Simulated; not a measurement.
# Tc of W (Im-3m) from its phonons

Aim: the phonon-mediated transition temperature of W (Im-3m) at ambient pressure, over a range of μ*. The cell shown first is a relaxed one, from steps not shown here.

Main program and level: unnamed code; DFT PBE, scalar-relativistic, plane waves, PAW; PAW set soft_1, in the first sound run; inputs show where later runs differ.

### 1. The cell after earlier relaxation steps

It takes space group Im-3m (No. 229, cubic). The conventional cell has a = 3.185 Å, b = 3.185 Å, c = 3.185 Å, α = 90.00°, β = 90.00°, γ = 90.00°. Nearest to W lie 8 W at 2.76 Å.

### 2. Coupling and resistivity: finite displacements

The run that gives the couplings also evaluates McMillan's and Allen and Dynes's formulas and, where asked, the Eliashberg equations, over a range of μ*.

input.yaml

```yaml
crystal:
  lattice:
    - [-1.5926656268, 1.5926656268, 1.5926656268]
    - [1.5926656268, -1.5926656268, 1.5926656268]
    - [1.5926656268, 1.5926656268, -1.5926656268]
  atoms:
    - { symbol: W, position: [0.0, 0.0, 0.0] }
kpoints:
  mp_grid: { grid: [12, 12, 12] }
hamiltonian:
  xc: pbe
  pseudopotentials: { kind: paw, paw: { folder: soft_1 } }
scf:
  occupations: { method: methfessel_paxton, width: 0.2 }
output:
  eigenvalues: true
phonons:
  method: fd
  supercell: [4, 4, 4]
  temperatures: { t_max: 1000, t_step: 50 }
  qpath:
    path:
      - [[0.0, 0.0, 0.0], [0.5, -0.5, 0.5], [0.0, 0.0, 0.5], [0.0, 0.0, 0.0], [0.25, 0.25, 0.25], [0.5, -0.5, 0.5]]
      - [[0.25, 0.25, 0.25], [0.0, 0.0, 0.5]]
    npoints: 6
  electrical_resistivity:
    mesh: [20, 20, 20]
    temperatures: [20.0, 50.0, 80.0, 100.0, 150.0, 200.0, 273.0, 300.0, 400.0, 500.0, 600.0, 800.0]
  superconductivity: { mesh: [20, 20, 20], eliashberg_equations: false }
```

Started as:

```
$ dft run input.yaml --threads 16 --pin off --max-ram 92160MiB --backend cuda --events-out ev --progress --plain --runs-dir out --max-vram 78GiB
```

Numbers of over 12 decimals in the logs are rounded to 6 here.

The program printed:

```text
Engine: dft, aarch64-unknown-linux-gnu
Pseudopotentials: kind: paw
Pseudopotential: W, paw, valence charge 14, recommended cutoff 420 eV (normal), soft_1/W.paw
Functional definition: PBE
  parameter kappa = 0.804
  parameter beta = 0.066725
  exchange = pbe_x(kappa = kappa, mu = beta*pi^2/3)
  correlation = pbe_c(beta = beta)
[...]
Crystal: 64 atoms, lattice volume = 1034.222 Å³
Basis set: ecut = 420 eV, 20209 PW (Γ), exchange–correlation on 150×150×150 points (8 copies of the dense FFT grid, shifted against one another)
Bands: 704, of which v1, the nominal top of the filled ones, is band 448 counted from 1 (447 counted from 0)
Symmetry: 3072 space group operations
k-points: 4 of 27
Non-local potential: W, projectors of the file, l = 0: 3, l = 1: 2, l = 2: 2, l = 3: 1
PAW form: soft (Blöchl's): semilocal exchange-correlation on the pseudo side does not see the compensation charge
PAW one-centre angular grid: W, 590 points (default); XC on 64 Gauss nodes
Initial density: handed on by an earlier stage of this run
Initial wavefunctions: those handed on with the density
[...]
Functional: x = pbe(κ = 0.804, μ = 0.219515), c = pbe(β = 0.066725)
SCF iter   1: F=—  HF=-664698.994000 eV  |F-HF|=—  |Δ(HF+E_count)|=         —  Δρ=1.42e-8  dr2=2.09e-12  ethr=1.00e-12  ⟨swp⟩=3.0  Hψ=6518  notcnv=0  defer=8
preconditioner: auto → Kerker (q_TF=auto, 2.664 Å⁻¹)  [metal: Δε(μ)=0.042 eV  Ē_g=8.720 eV  σ=0.200 eV  W_gap=0.18  n_scr=320 (ndim 8)  ℏωp=22.6 eV  f_vac=0.000  D(μ)=34.71/eV (n_scr^D=248)]
SCF iter   2: F=-664698.994000 eV  HF=-664698.994000 eV  |F-HF|=0.00e0  |Δ(HF+E_count)|=  1.16e-10  S|Δr|=    0.00e0  Δρ=8.58e-9  dr2=7.76e-13  ethr=1.00e-12  ⟨swp⟩=3.8  Hψ=3839  notcnv=0
SCF 1 converged in 2 iterations: F = -664698.994000 eV  dr2 = 7.76e-13
  greatest PAW one-centre occupation: 0.999 electrons in one spin orbital (limit 2), on the W atom at site 63 (counted from 0), in its partial waves of l = 0
[...]
Symmetry: 8 space group operations
k-points: 6 of 27 (time reversal used)
[...]
iter 1 solved again at ethr=5.14e-9 eV; its pass at ethr=3.10e-3 eV (dr2=4.60e-5 eV) is discarded
SCF iter   1: F=—  HF=-664698.993953 eV  |F-HF|=—  |Δ(HF+E_count)|=         —  Δρ=5.79e-5  dr2=4.94e-5  ethr=5.14e-9  ⟨swp⟩=2.3  Hψ=14117  notcnv=0  defer=5
preconditioner: auto → Kerker (q_TF=auto, 2.664 Å⁻¹)  [metal: Δε(μ)=0.042 eV  Ē_g=8.720 eV  σ=0.200 eV  W_gap=0.17  n_scr=320 (ndim 8)  ℏωp=22.6 eV  f_vac=0.000  D(μ)=34.71/eV (n_scr^D=248)]
SCF iter   2: F=—  HF=-664698.993949 eV  |F-HF|=—  |Δ(HF+E_count)|=   4.22e-6  S|Δr|=    0.00e0  Δρ=3.39e-5  dr2=2.00e-5  ethr=5.14e-9  ⟨swp⟩=1.0  Hψ=2906  notcnv=0  defer=5
[...]
SCF iter   8: F=-664698.993946 eV  HF=-664698.993946 eV  |F-HF|=1.16e-10  |Δ(HF+E_count)|=    0.00e0  S|Δr|=    0.00e0  Δρ=4.46e-9  dr2=5.95e-13  ethr=1.00e-12  ⟨swp⟩=4.0  Hψ=10802  notcnv=0
SCF 2 converged in 8 iterations: F = -664698.993946 eV  dr2 = 5.95e-13
  greatest PAW one-centre occupation: 0.999 electrons in one spin orbital (limit 2), on the W atom at site 1 (counted from 0), in its partial waves of l = 0
[...]
Crystal: 1 atoms, lattice volume = 16.160 Å³
Basis set: ecut = 420 eV, 321 PW (Γ), exchange–correlation on 40×40×40 points (8 copies of the dense FFT grid, shifted against one another)
Bands: 11, of which v1, the nominal top of the filled ones, is band 7 counted from 1 (6 counted from 0)
[...]
SCF iter   1: F=—  HF=-10386.122527 eV  |F-HF|=—  |Δ(HF+E_count)|=         —  Δρ=6.35e-2  dr2=5.67e-1  ethr=3.10e-3  ⟨swp⟩=5.1  Hψ=4173  notcnv=0
[...]
SCF iter   2: F=—  HF=-10385.927269 eV  |F-HF|=—  |Δ(HF+E_count)|=   1.95e-1  S|Δr|=    0.00e0  Δρ=2.34e-2  dr2=3.81e-2  ethr=3.10e-3  ⟨swp⟩=2.8  Hψ=1964  notcnv=0
SCF iter   3: F=—  HF=-10385.921834 eV  |F-HF|=—  |Δ(HF+E_count)|=   5.44e-3  S|Δr|=    0.00e0  Δρ=7.11e-3  dr2=2.49e-3  ethr=2.72e-4  ⟨swp⟩=1.6  Hψ=917  notcnv=0
SCF iter   4: F=—  HF=-10385.921776 eV  |F-HF|=—  |Δ(HF+E_count)|=   5.73e-5  S|Δr|=    0.00e0  Δρ=2.62e-4  dr2=5.76e-6  ethr=1.78e-5  ⟨swp⟩=1.0  Hψ=792  notcnv=0
SCF iter   5: F=—  HF=-10385.921732 eV  |F-HF|=—  |Δ(HF+E_count)|=   4.43e-5  S|Δr|=    0.00e0  Δρ=6.34e-5  dr2=2.03e-7  ethr=4.12e-8  ⟨swp⟩=2.0  Hψ=1298  notcnv=0
[...]
SCF 3 converged in 8 iterations: F = -10385.921781 eV  dr2 = 8.50e-12
[...]
SCF converged after 2 iterations
[...]
Hall coefficient in a weak field at 50 K (a third of the trace): 1.208e-10 m³/C (as a tensor it moves by 24.3 % between the two finest meshes); by each state's relaxation time: 1.400e-10 m³/C; by a constant relaxation time: 4.479e-11 m³/C
  mean free path at 80 K (of a tensor a third of its trace): 134 nm by what each carries, 111 by the Fermi surface alone
  Hall coefficient in a weak field at 80 K (a third of the trace): 1.455e-10 m³/C (as a tensor it moves by 15.0 % between the two finest meshes); by each state's relaxation time: 1.600e-10 m³/C; by a constant relaxation time: 4.321e-11 m³/C
  mean free path at 100 K (of a tensor a third of its trace): 79.7 nm by what each carries, 68.2 by the Fermi surface alone
  Hall coefficient in a weak field at 100 K (a third of the trace): 1.494e-10 m³/C (as a tensor it moves by 14.3 % between the two finest meshes); by each state's relaxation time: 1.601e-10 m³/C; by a constant relaxation time: 4.243e-11 m³/C
  mean free path at 150 K (of a tensor a third of its trace): 39.1 nm by what each carries, 34.6 by the Fermi surface alone
  Hall coefficient in a weak field at 150 K (a third of the trace): 1.512e-10 m³/C (as a tensor it moves by 14.4 % between the two finest meshes); by each state's relaxation time: 1.572e-10 m³/C; by a constant relaxation time: 4.105e-11 m³/C
  mean free path at 200 K (of a tensor a third of its trace): 26.4 nm by what each carries, 23.6 by the Fermi surface alone
  Hall coefficient in a weak field at 200 K (a third of the trace): 1.516e-10 m³/C (as a tensor it moves by 14.3 % between the two finest meshes); by each state's relaxation time: 1.560e-10 m³/C; by a constant relaxation time: 4.010e-11 m³/C
  mean free path at 273 K (of a tensor a third of its trace): 18.3 nm by what each carries, 16.4 by the Fermi surface alone
  Hall coefficient in a weak field at 273 K (a third of the trace): 1.525e-10 m³/C (as a tensor it moves by 14.1 % between the two finest meshes); by each state's relaxation time: 1.559e-10 m³/C; by a constant relaxation time: 3.902e-11 m³/C
  mean free path at 300 K (of a tensor a third of its trace): 16.5 nm by what each carries, 14.8 by the Fermi surface alone
  Hall coefficient in a weak field at 300 K (a third of the trace): 1.529e-10 m³/C (as a tensor it moves by 13.9 % between the two finest meshes); by each state's relaxation time: 1.562e-10 m³/C; by a constant relaxation time: 3.867e-11 m³/C
  mean free path at 400 K (of a tensor a third of its trace): 12.2 nm by what each carries, 10.9 by the Fermi surface alone
  Hall coefficient in a weak field at 400 K (a third of the trace): 1.550e-10 m³/C (as a tensor it moves by 13.5 % between the two finest meshes); by each state's relaxation time: 1.576e-10 m³/C; by a constant relaxation time: 3.746e-11 m³/C
  mean free path at 500 K (of a tensor a third of its trace): 9.69 nm by what each carries, 8.61 by the Fermi surface alone
  Hall coefficient in a weak field at 500 K (a third of the trace): 1.576e-10 m³/C (as a tensor it moves by 13.1 % between the two finest meshes); by each state's relaxation time: 1.597e-10 m³/C; by a constant relaxation time: 3.639e-11 m³/C
  mean free path at 600 K (of a tensor a third of its trace): 8.08 nm by what each carries, 7.16 by the Fermi surface alone
  Hall coefficient in a weak field at 600 K (a third of the trace): 1.606e-10 m³/C (as a tensor it moves by 12.9 % between the two finest meshes); by each state's relaxation time: 1.623e-10 m³/C; by a constant relaxation time: 3.544e-11 m³/C
  mean free path at 800 K (of a tensor a third of its trace): 6.12 nm by what each carries, 5.37 by the Fermi surface alone
  Hall coefficient in a weak field at 800 K (a third of the trace): 1.673e-10 m³/C (as a tensor it moves by 12.7 % between the two finest meshes); by each state's relaxation time: 1.680e-10 m³/C; by a constant relaxation time: 3.389e-11 m³/C
  the resistivity times a path that all electrons share, by the Fermi surface of the deck's mesh alone (a third of the trace): 8.491e-16 Ω·m²
  not converged in the mesh (λ; λ_tr; the resistivity at 20 K by 4.23 %; the resistivity at 50 K by 9.43 %; the resistivity at 80 K by 8.95 %; the resistivity at 100 K by 8.84 %; the resistivity at 150 K by 8.89 %; the resistivity at 200 K by 8.93 %; the resistivity at 273 K by 8.87 %; the resistivity at 300 K by 8.82 %; the resistivity at 400 K by 8.54 %; the resistivity at 500 K by 8.15 %; the resistivity at 600 K  [...]
  vibrations of 64 cells: unjudged by the run; compare a larger repeat
  the changes of the potential over all sites missed a rigid shift's by 0.00 % (the site terms' by 0.01 %)
  at the force constants' own smearing the fine mesh and the k-points of their solves give squared frequencies that differ by 8.3 % of the larger at the most, at (0.25, -0.5, -0.5)
--- Superconductivity: potentials and phonons of a 4×4×4 supercell ---
  pairing by harmonic phonons, in the closed forms alone; spin fluctuations are left out, and so is spin–orbit coupling
           mesh         λ    ħω_log (meV)  μ* declared at (meV)
       20×20×20    0.2929          18.640               19.609
       10×10×10    0.3389          18.819               19.661
          5×5×5    0.3273          19.371               20.013
  λ by the species' shares of the modes' patterns: W 0.2929
  transition temperature on the deck's mesh (K), isotropic and anisotropic, restricted to the Fermi surface (FSR) and over the full bandwidth (FBW), and the last with the density of states resolved in a narrower window:
        μ*   McMillan   Allen–Dynes      iso. FSR      iso. FBW    aniso. FSR    aniso. FBW  narrow window
      0.08      0.205         0.207             -             -             -             -              -
      0.10      0.082         0.083             -             -             -             -              -
      0.12      0.025         0.025             -             -             -             -              -
      0.13      0.012         0.012             -             -             -             -              -
      0.14      0.005         0.005             -             -             -             -              -
      0.16      0.000         0.000             -             -             -             -              -
      0.20      0.000         0.000             -             -             -             -              -
  not judged without the Eliashberg equations: between neighbouring meshes, the two finest first, λ moves by 15.71 % and 3.41 %
  vibrations of 64 cells: unjudged by the run; compare a larger repeat
  the changes of the potential over all sites missed a rigid shift's by 0.00 % (the site terms' by 0.01 %)
  at the force constants' own smearing the fine mesh and the k-points of their solves give squared frequencies that differ by 8.3 % of the larger at the most, at (0.25, -0.5, -0.5)
```

Wall time 26 s (1 × NVIDIA GB200 with 16 threads of Arm Neoverse V2, shared host); peak memory 3.3 GiB.

This step gave:

- volume per atom: 16.16 Å³/atom
- metallic on mesh: yes
- gap on the k-mesh: 0 eV
- zero-point energy: 0.02910 eV/cell
- share of imaginary modes in the plain interpolation between solved wavevectors: 0
- highest frequency, solved or plainly interpolated: 217.5 cm⁻¹
- Debye temperature (second moment): 298 K
- resistivity at 300 K: 5.751 μΩ cm
- coupling constant λ: 0.2929
- density of states at the Fermi level: 0.2156 states/eV a spin and cell
- log mean phonon energy ħω_log: 18.64 meV
- transport coupling constant λ_tr: 0.2888, 0.2888, 0.2888 (xx, yy, zz)
- Drude plasma energy: 7.394, 7.394, 7.394 eV (xx, yy, zz)
- resistivity times mean free path: 8.491, 8.491, 8.491 × 10⁻¹⁶ Ω m² (xx, yy, zz)
- second-moment phonon energy ħω₂: 19.61 meV
- coupling λ by branch: 0.122, 0.0946, 0.0763 (branches by rank of frequency)

An empty cell: under 1 mK by a formula, or no transition down to the floor of the Eliashberg search. Transition temperatures:

```
  μ*  McMillan Tc (K)  Allen–Dynes Tc (K)
0.08            0.205               0.207
 0.1            0.082              0.0828
0.12           0.0246              0.0248
0.13           0.0116              0.0117
0.14          0.00473             0.00477
0.16                -                   -
 0.2                -                   -
```

### 3. Coupling and resistivity: r2SCAN at its own relaxed cell

The functional sets the lattice constant, the bands and the force constants.

This step: DFT r2SCAN, scalar-relativistic, plane waves, PAW; PAW set soft_1.

Changes to input.yaml since step 2:

```diff
@@ -2,5 +2,5 @@
   lattice:
-    - [-1.5926656268, 1.5926656268, 1.5926656268]
-    - [1.5926656268, -1.5926656268, 1.5926656268]
-    - [1.5926656268, 1.5926656268, -1.5926656268]
+    - [-1.5853682113, 1.5853682113, 1.5853682113]
+    - [1.5853682113, -1.5853682113, 1.5853682113]
+    - [1.5853682113, 1.5853682113, -1.5853682113]
   atoms:
@@ -10,3 +10,3 @@
 hamiltonian:
-  xc: pbe
+  xc: r2scan
   pseudopotentials: { kind: paw, paw: { folder: soft_1 } }
@@ -17,4 +17,4 @@
 phonons:
-  method: fd
-  supercell: [4, 4, 4]
+  method: dfpt
+  qmesh: [4, 4, 4]
   temperatures: { t_max: 1000, t_step: 50 }
```

The program printed:

```text
[...]
Crystal: 1 atoms, lattice volume = 15.939 Å³
Basis set: ecut = 500 eV, 381 PW (Γ), exchange–correlation on 120×120×120 points (125 copies of the dense FFT grid, shifted against one another)
Bands: 11, of which v1, the nominal top of the filled ones, is band 7 counted from 1 (6 counted from 0)
Symmetry: 48 space group operations
k-points: 163 of 1728 (irreducible under 8 space group operations, time reversal used)
[...]
SCF iter   1: F=—  HF=-10398.288641 eV  |F-HF|=—  |Δ(HF+E_count)|=         —  Δρ=6.04e-2  dr2=4.79e-1  dr2_τ=2.40e-2  ethr=3.10e-3  ⟨swp⟩=5.0  Hψ=9644  notcnv=0
[...]
SCF iter   2: F=—  HF=-10398.241760 eV  |F-HF|=—  |Δ(HF+E_count)|=   4.69e-2  S|Δr|=    0.00e0  Δρ=2.61e-2  dr2=4.64e-2  dr2_τ=1.51e-2  ethr=3.10e-3  ⟨swp⟩=2.8  Hψ=4574  notcnv=0
[...]
SCF iter   7: F=-10398.259956 eV  HF=-10398.259956 eV  |F-HF|=1.82e-12  |Δ(HF+E_count)|=  7.28e-12  S|Δr|=    0.00e0  Δρ=2.23e-7  dr2=5.54e-12  dr2_τ=7.81e-13  ethr=1.00e-12  ⟨swp⟩=8.0  Hψ=11060  notcnv=0
SCF 1 converged in 7 iterations: F = -10398.259956 eV  dr2 = 5.54e-12
[...]
DFPT response loops at Γ: preconditioner auto → Kerker (q_TF=auto, 2.670 Å⁻¹) (partly filled bands, converged f_vac=0.000); β = 1.00, the filter's whole step (`scf.mixing.beta` (0.50) is not read by the response loops under this deck's `scf.mixing.preconditioner`; to damp them name `kerker` or `kerker_dos`, under which they read `scf.mixing.beta`, and type it under 1.00, their step now; both keys bind the ground state too); Broyden in place of MSR1
[...]
NSCF: frozen V_eff on 72 k-points, pencils in batches of 32, up to order 44
[...]
NSCF: frozen V_eff on 1872 k-points
[...]
k-points: 72 of 1728
[...]
SCF iter   1: F=—  HF=-10398.288599 eV  |F-HF|=—  |Δ(HF+E_count)|=         —  Δρ=6.04e-2  dr2=4.79e-1  dr2_τ=2.40e-2  ethr=3.10e-3  ⟨swp⟩=5.0  Hψ=4286  notcnv=0
SCF iter   2: F=—  HF=-10398.241795 eV  |F-HF|=—  |Δ(HF+E_count)|=   4.68e-2  S|Δr|=    0.00e0  Δρ=2.61e-2  dr2=4.64e-2  dr2_τ=1.51e-2  ethr=3.10e-3  ⟨swp⟩=2.8  Hψ=2012  notcnv=0
[...]
SCF 2 converged in 7 iterations: F = -10398.259956 eV  dr2 = 5.15e-12
[...]
SCF converged after 7 iterations
[...]
vibrations of 64 cells: unjudged by the run; compare a larger repeat
[...]
--- Superconductivity: potentials and phonons of a 4×4×4 supercell ---
[...]
mesh         λ    ħω_log (meV)  μ* declared at (meV)
       20×20×20    0.2668          19.348               20.425
       10×10×10    0.3092          19.615               20.513
          5×5×5    0.3025          20.274               20.949
  λ by the species' shares of the modes' patterns: W 0.2668
[...]
0.08      0.094         0.095             -             -             -             -              -
      0.10      0.029         0.029             -             -             -             -              -
      0.12      0.006         0.006             -             -             -             -              -
      0.13      0.002         0.002             -             -             -             -              -
      0.14      0.001         0.001             -             -             -             -              -
      0.16      0.000         0.000             -             -             -             -              -
      0.20      0.000         0.000             -             -             -             -              -
[...]
vibrations of 64 cells: unjudged by the run; compare a larger repeat
[...]
```

Wall time 71 s (1 × NVIDIA GB200 with 16 threads); peak memory 3.5 GiB.

This step gave:

- volume per atom: 15.94 Å³/atom
- zero-point energy: 0.03044 eV/cell
- highest frequency, solved or plainly interpolated: 226.5 cm⁻¹
- Debye temperature (second moment): 311 K
- resistivity at 300 K: 5.285 μΩ cm
- coupling constant λ: 0.2668
- density of states at the Fermi level: 0.1881 states/eV a spin and cell
- log mean phonon energy ħω_log: 19.35 meV
- transport coupling constant λ_tr: 0.2672, 0.2672, 0.2672 (xx, yy, zz)
- Drude plasma energy: 7.432, 7.432, 7.432 eV (xx, yy, zz)
- resistivity times mean free path: 8.933, 8.933, 8.933 × 10⁻¹⁶ Ω m² (xx, yy, zz)
- second-moment phonon energy ħω₂: 20.43 meV
- coupling λ by branch: 0.112, 0.084, 0.0711 (branches by rank of frequency)

An empty cell: under 1 mK by a formula, or no transition down to the floor of the Eliashberg search. Transition temperatures:

```
  μ*  McMillan Tc (K)  Allen–Dynes Tc (K)
0.08           0.0945              0.0952
 0.1           0.0291              0.0293
0.12          0.00581             0.00585
0.13          0.00204             0.00205
0.14                -                   -
0.16                -                   -
 0.2                -                   -
```

[end of part 1 of 2]

[Logs are printed without paths, hosts, clocks, repeated set-up lines and the standing remarks that a program may print on its own settings, such as how far it seeks lower states.]

[Hosts, paths, dates, database ids (printed as entryN), source tags and the programs' standing remarks are cut or masked in the printed files.]
